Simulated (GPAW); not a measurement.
## Optical response of MgH2O2

Aim: the dielectric function of MgH2O2, and the optical constants that follow from it.

Calculated with GPAW 26.7.0; DFT, RPBE, plane-wave PAW (GPAW data sets), scalar-relativistic, RPA, optical limit.

This is a report of a sequence of runs, with most program output left out.

## (1) Starting point

Symmetry: C2/m, No. 12, monoclinic system. Conventional cell: a = 5.452 Å, b = 3.148 Å, c = 4.779 Å, α = 90.00°, β = 90.00°, γ = 90.00°. Nearest to Mg lie 6 O at 2.10 Å. Nearest to O lie 1 H at 0.96 Å and 3 Mg at 2.10 Å. H has 1 O at 0.96 Å nearest. Farther neighbours and most contacts between anions are not listed.

## (2) Ground state

First the ground state: is it a metal or has it a gap?

This step: DFT, RPBE, plane-wave PAW (GPAW data sets), scalar-relativistic, ground state (GPAW 26.7.0).

Contents of gs.py:

```python
from ase import Atoms
from ase.dft.bandgap import bandgap
from gpaw import GPAW, PW, FermiDirac

atoms = Atoms(['Mg', 'O', 'O', 'H', 'H'],
              cell=[[2.726247971100, -1.574000000000, 0.000000000000],
                    [2.726247971100, 1.574000000000, 0.000000000000],
                    [0.000000000000, 0.000000000000, 4.779000000000]],
              scaled_positions=[[0.000000000000, 0.000000000000, 0.000000000000],
                                [0.666700000000, 0.666700000000, 0.218700000000],
                                [0.333300000000, 0.333300000000, 0.781300000000],
                                [0.638400000000, 0.638400000000, 0.416100000000],
                                [0.361600000000, 0.361600000000, 0.583900000000]],
              pbc=[True, True, True])
atoms.calc = GPAW(mode=PW(400), xc='RPBE', kpts={'size': (8, 8, 5), 'gamma': True},
                  occupations=FermiDirac(0.05), maxiter=150, txt='gs.txt')
print('energy (eV)', atoms.get_potential_energy())
print('Fermi level (eV)', atoms.calc.get_fermi_level())
print('valence electrons', atoms.calc.get_number_of_electrons())
print('gap (eV)', bandgap(atoms.calc, output=None)[0])
print('direct gap (eV)', bandgap(atoms.calc, direct=True, output=None)[0])
atoms.calc.write('gs.gpw')
```

Launch:

```
> OMP_NUM_THREADS=1 python gs.py
```

The job ended after 18 s (1 thread of Arm Neoverse V2, shared host; peak memory 0.18 GiB).

This step gave:

- energy: -22.33 eV
- Fermi energy: 2.553 eV
- gap on the k-mesh: 4.429 eV
- direct gap on the mesh: 4.429 eV
- electrons: 24

There is a gap, 4.43 eV on this mesh (points off the mesh can give less), so no carriers' term is needed.

## (3) Bands for the response

At the fixed density, many empty bands are solved on the mesh of the response, since the spectrum sums over them.

This step: DFT, RPBE, plane-wave PAW (GPAW data sets), scalar-relativistic, bands at fixed density (GPAW 26.7.0).

Contents of nscf.py:

```python
from ase.dft.bandgap import bandgap
from gpaw import GPAW, FermiDirac

calc = GPAW('gs.gpw').fixed_density(kpts={'size': (10, 10, 6), 'gamma': True}, nbands=35, convergence={'bands': 29},
                                    occupations=FermiDirac(0.001), txt='nscf.txt')
print('gap (eV)', bandgap(calc, output=None)[0])
print('direct gap (eV)', bandgap(calc, direct=True, output=None)[0])
print('top band over the Fermi level (eV)', min(calc.get_eigenvalues(kpt=k)[28] for k in range(len(calc.get_ibz_k_points()))) - calc.get_fermi_level())
calc.write('full.gpw', mode='all')
```

Launch:

```
> OMP_NUM_THREADS=1 python nscf.py
```

It took 64 s on 1 thread; peak memory 0.26 GiB.

## (4) Dielectric function, RPA

Transitions between filled and empty bands, summed over the zone, give the optical response, so mesh, band count and broadening shape it.

The induced potential is part of this response.

This step: DFT, RPBE, plane-wave PAW (GPAW data sets), scalar-relativistic, RPA, optical limit (GPAW 26.7.0).

Contents of df.py:

```python
from gpaw.response.df import DielectricFunction

df = DielectricFunction('full.gpw', frequencies={'type': 'nonlinear', 'domega0': 0.03, 'omega2': 8},
                        ecut=50,
                        eta=0.05,
                        nbands=29,
                        txt='df.txt')
for direction in ['x', 'y', 'z']:
    df.get_dielectric_function(xc='RPA', direction=direction, filename=f'df_{direction}.csv')
```

Launch:

```
> OMP_NUM_THREADS=1 python df.py
```

Run time: 9.5 s. Hardware: 1 thread; peak memory 0.26 GiB.

This step gave:

* electronic dielectric constant ε∞, mean over x, y and z (by symmetry where fewer were run): 2.425

The Im ε has structure finer than the step of the table below, so its rows give means over 0.5 eV, whole bins alone (the curve runs from 0 to 15.0 eV). Peaks (eV: height): E ∥ x 6.87: 1.86, 7.91: 1.81, 10.74: 2.14, 11.56: 1.81, 12.67: 2.73, 13.60: 2.68, 14.49: 2.01; E ∥ y 5.22: 1.63, 7.91: 1.64, 9.82: 1.76, 10.66: 2.16, 12.67: 2.77, 13.60: 2.09, 14.77: 1.82; E ∥ z 8.45: 1.83, 9.48: 2.21, 10.45: 2.69, 12.10: 2.89, 12.92: 3.45, 13.60: 3.49.

Sum at mesh points, not converged in k; values under the direct gap are tails of Lorentzian lines. Table of Im ε by photon energy; means over each step:

```csv
photon energy (eV),E ∥ x,E ∥ y,E ∥ z
0.5,8.2e-4,7.7e-4,4.7e-4
1.0,0.00169,0.00160,9.4e-4
1.5,0.00269,0.00254,0.00145
2.0,0.00392,0.00370,0.00201
2.5,0.00558,0.00526,0.00265
3.0,0.00811,0.00763,0.00342
3.5,0.0128,0.0120,0.00439
4.0,0.0296,0.0268,0.00594
4.5,0.211,0.198,0.0122
5.0,0.874,0.812,0.0359
5.5,0.788,0.804,0.0806
6.0,1.18,1.09,0.0974
6.5,0.863,0.847,0.163
7.0,1.35,1.23,0.316
7.5,0.880,0.769,0.405
8.0,1.38,1.09,0.536
8.5,1.09,0.931,1.27
9.0,1.22,1.06,1.27
9.5,1.08,1.18,1.79
10.0,1.47,1.36,1.89
10.5,1.30,1.46,2.44
11.0,1.46,1.35,1.96
11.5,1.61,1.63,2.05
12.0,1.83,2.20,2.62
12.5,2.45,2.63,2.39
13.0,2.00,1.95,3.12
13.5,2.29,1.83,3.20
14.0,1.82,1.60,2.59
14.5,1.95,1.63,1.25
```

The reflectivity at normal incidence has structure finer than the step of the table below, so its rows give means over 0.5 eV, whole bins alone (the curve runs from 0 to 15.0 eV). Peaks (eV: height): E ∥ x 4.84: 11.0, 5.17: 11.5, 6.87: 10.6, 7.85: 10.4, 10.74: 11.6, 12.75: 14.8, 13.60: 15.6; E ∥ y 4.84: 10.5, 5.17: 10.9, 5.87: 9.59, 10.66: 11.8, 12.67: 15.8, 13.69: 12.1, 14.77: 10.4; E ∥ z 8.39: 13.3, 9.48: 13.9, 10.45: 14.8, 12.10: 15.1, 12.92: 18.2, 14.04: 24.3.

Sum at mesh points, not converged in k. Reflectivity at normal incidence against photon energy; means over each step:

```csv
photon energy (eV),E ∥ x (%),E ∥ y (%),E ∥ z (%)
0.5,4.89,4.68,4.72
1.0,4.94,4.73,4.75
1.5,5.04,4.82,4.80
2.0,5.18,4.95,4.87
2.5,5.38,5.14,4.97
3.0,5.67,5.41,5.10
3.5,6.10,5.82,5.27
4.0,6.87,6.54,5.48
4.5,8.13,7.74,5.77
5.0,9.31,8.94,6.15
5.5,7.47,7.17,6.37
6.0,8.21,7.62,7.03
6.5,7.98,7.40,7.53
7.0,7.70,7.04,8.06
7.5,6.54,5.71,8.62
8.0,7.96,6.77,10.0
8.5,7.33,6.66,11.0
9.0,6.77,6.91,11.2
9.5,7.04,7.89,12.0
10.0,8.03,7.52,11.9
10.5,8.04,8.93,13.5
11.0,7.79,7.54,10.6
11.5,8.98,9.12,11.7
12.0,9.98,11.9,13.9
12.5,13.0,14.4,12.7
13.0,10.8,11.6,16.7
13.5,13.0,10.1,18.4
14.0,10.4,9.01,22.4
14.5,11.4,8.70,12.0
```

The loss function −Im 1/ε at q → 0 has structure finer than the step of the table below, so its rows give means over 0.5 eV, whole bins alone (the curve runs from 0 to 15.0 eV). Peaks (eV: height): E ∥ x 6.99: 0.248, 7.97: 0.235, 9.02: 0.220, 10.03: 0.249, 10.95: 0.296, 12.83: 0.369, 13.77: 0.441; E ∥ y 7.10: 0.210, 7.97: 0.242, 8.64: 0.177, 9.96: 0.248, 10.81: 0.288, 13.00: 0.433, 14.04: 0.454; E ∥ z 14.49: 0.823.

Sum at mesh points, not converged in k; values under the direct gap are tails of Lorentzian lines. Table of loss function −Im 1/ε at q → 0 by energy loss; means over each step:

```csv
energy loss (eV),E ∥ x,E ∥ y,E ∥ z
0.5,1.4e-4,1.3e-4,8.0e-5
1.0,2.8e-4,2.7e-4,1.6e-4
1.5,4.3e-4,4.3e-4,2.4e-4
2.0,6.1e-4,6.0e-4,3.3e-4
2.5,8.4e-4,8.3e-4,4.3e-4
3.0,0.00116,0.00114,5.4e-4
3.5,0.00170,0.00167,6.8e-4
4.0,0.00339,0.00325,8.8e-4
4.5,0.0203,0.0202,0.00171
5.0,0.0770,0.0748,0.00470
5.5,0.0916,0.0983,0.0103
6.0,0.136,0.134,0.0109
6.5,0.0894,0.0976,0.0171
7.0,0.184,0.181,0.0309
7.5,0.125,0.126,0.0365
8.0,0.189,0.162,0.0393
8.5,0.142,0.130,0.0923
9.0,0.193,0.148,0.0857
9.5,0.146,0.140,0.122
10.0,0.206,0.199,0.135
10.5,0.159,0.160,0.173
11.0,0.228,0.207,0.203
11.5,0.193,0.187,0.168
12.0,0.200,0.197,0.205
12.5,0.240,0.271,0.214
13.0,0.327,0.403,0.237
13.5,0.319,0.373,0.267
14.0,0.398,0.437,0.399
14.5,0.393,0.394,0.691
```

The Im ε, E ∥ x has structure finer than the step of the table below, so its rows give means over 0.5 eV, whole bins alone (the curve runs from 0 to 15.0 eV). Peaks (eV: height): without local fields 6.87: 1.81, 7.91: 1.78, 9.89: 1.95, 10.74: 2.44, 11.56: 2.39, 12.67: 3.72, 13.60: 3.13; with local fields 6.87: 1.86, 7.91: 1.81, 10.74: 2.14, 11.56: 1.81, 12.67: 2.73, 13.60: 2.68, 14.49: 2.01.

Sum at mesh points, not converged in k; values under the direct gap are tails of Lorentzian lines. The Im ε, E ∥ x by photon energy; means over each step:

| photon energy (eV) | without local fields | with local fields |
| --- | --- | --- |
| 0.5 | 8.5e-4 | 8.2e-4 |
| 1.0 | 0.00175 | 0.00169 |
| 1.5 | 0.00277 | 0.00269 |
| 2.0 | 0.00403 | 0.00392 |
| 2.5 | 0.00571 | 0.00558 |
| 3.0 | 0.00824 | 0.00811 |
| 3.5 | 0.0129 | 0.0128 |
| 4.0 | 0.0295 | 0.0296 |
| 4.5 | 0.208 | 0.211 |
| 5.0 | 0.857 | 0.874 |
| 5.5 | 0.767 | 0.788 |
| 6.0 | 1.15 | 1.18 |
| 6.5 | 0.850 | 0.863 |
| 7.0 | 1.31 | 1.35 |
| 7.5 | 0.861 | 0.880 |
| 8.0 | 1.35 | 1.38 |
| 8.5 | 1.07 | 1.09 |
| 9.0 | 1.21 | 1.22 |
| 9.5 | 1.12 | 1.08 |
| 10.0 | 1.60 | 1.47 |
| 10.5 | 1.46 | 1.30 |
| 11.0 | 1.67 | 1.46 |
| 11.5 | 2.08 | 1.61 |
| 12.0 | 2.58 | 1.83 |
| 12.5 | 3.44 | 2.45 |
| 13.0 | 2.56 | 2.00 |
| 13.5 | 2.82 | 2.29 |
| 14.0 | 2.06 | 1.82 |
| 14.5 | 2.23 | 1.95 |

From ε follow the optical constants at some laser and lamp lines:

```csv
wavelength (nm),n x,k x,R (%) x,1/α x,n y,k y,R (%) y,1/α y
1064,1.57,0.001,5.0,133 µm,1.56,0.001,4.8,140 µm
800,1.58,0.001,5.0,72 µm,1.56,0.001,4.8,76 µm
633,1.59,0.001,5.2,42 µm,1.57,0.001,4.9,44 µm
450,1.61,0.002,5.5,17 µm,1.60,0.002,5.3,18 µm
405,1.63,0.003,5.7,12 µm,1.61,0.002,5.4,13 µm
365,1.65,0.003,6.0,8.5 µm,1.63,0.003,5.7,8.9 µm
248,1.72,0.116,7.2,171 nm,1.69,0.131,6.8,151 nm
```

Below the direct gap, k and the depth come from the tails of the Lorentzian lines, not from transitions.

Rows near the edge hang on the gap, which this functional as a rule makes too small, and phonon-assisted absorption is left out.

## (5) Outcome

| Property | Result |
| --- | --- |
| electronic dielectric constant ε∞, mean over x, y and z (by symmetry where fewer were run) (RPA) | 2.42 |

At this level (RPBE, RPA) MgH2O2 has a mean ε∞ = 2.42 and n = 1.57 at 1550 nm (E ∥ x). On the mesh the gap is 4.43 eV and the least direct gap 4.43 eV. Local fields change the static value along x from 2.55 to 2.45 (-4 %). The static values by axis are 2.45 (x), 2.41 (y), 2.42 (z). Excitons and phonon-assisted transitions are missing; RPBE gaps are as a rule too small, which pulls the onset down and ε∞ up. In this version of GPAW the matrix elements of the optical limit are incomplete, which can lower ε − 1 by up to a tenth where first-row anions or d states rule, and shift it by more in d metals. The sum runs over mesh points 0.23 Å⁻¹ apart with no interpolation, so peaks are partly noise of the mesh and static values carry its error.

[Machine, clock and banner lines and Python warnings are left out of the logs.]

[Logs are printed without paths, hosts, clocks, repeated set-up lines and the standing remarks that a program may print on its own settings, such as how far it seeks lower states.]

[Hosts, paths, dates, database ids (printed as entryN), source tags and the programs' standing remarks are cut or masked in the printed files.]
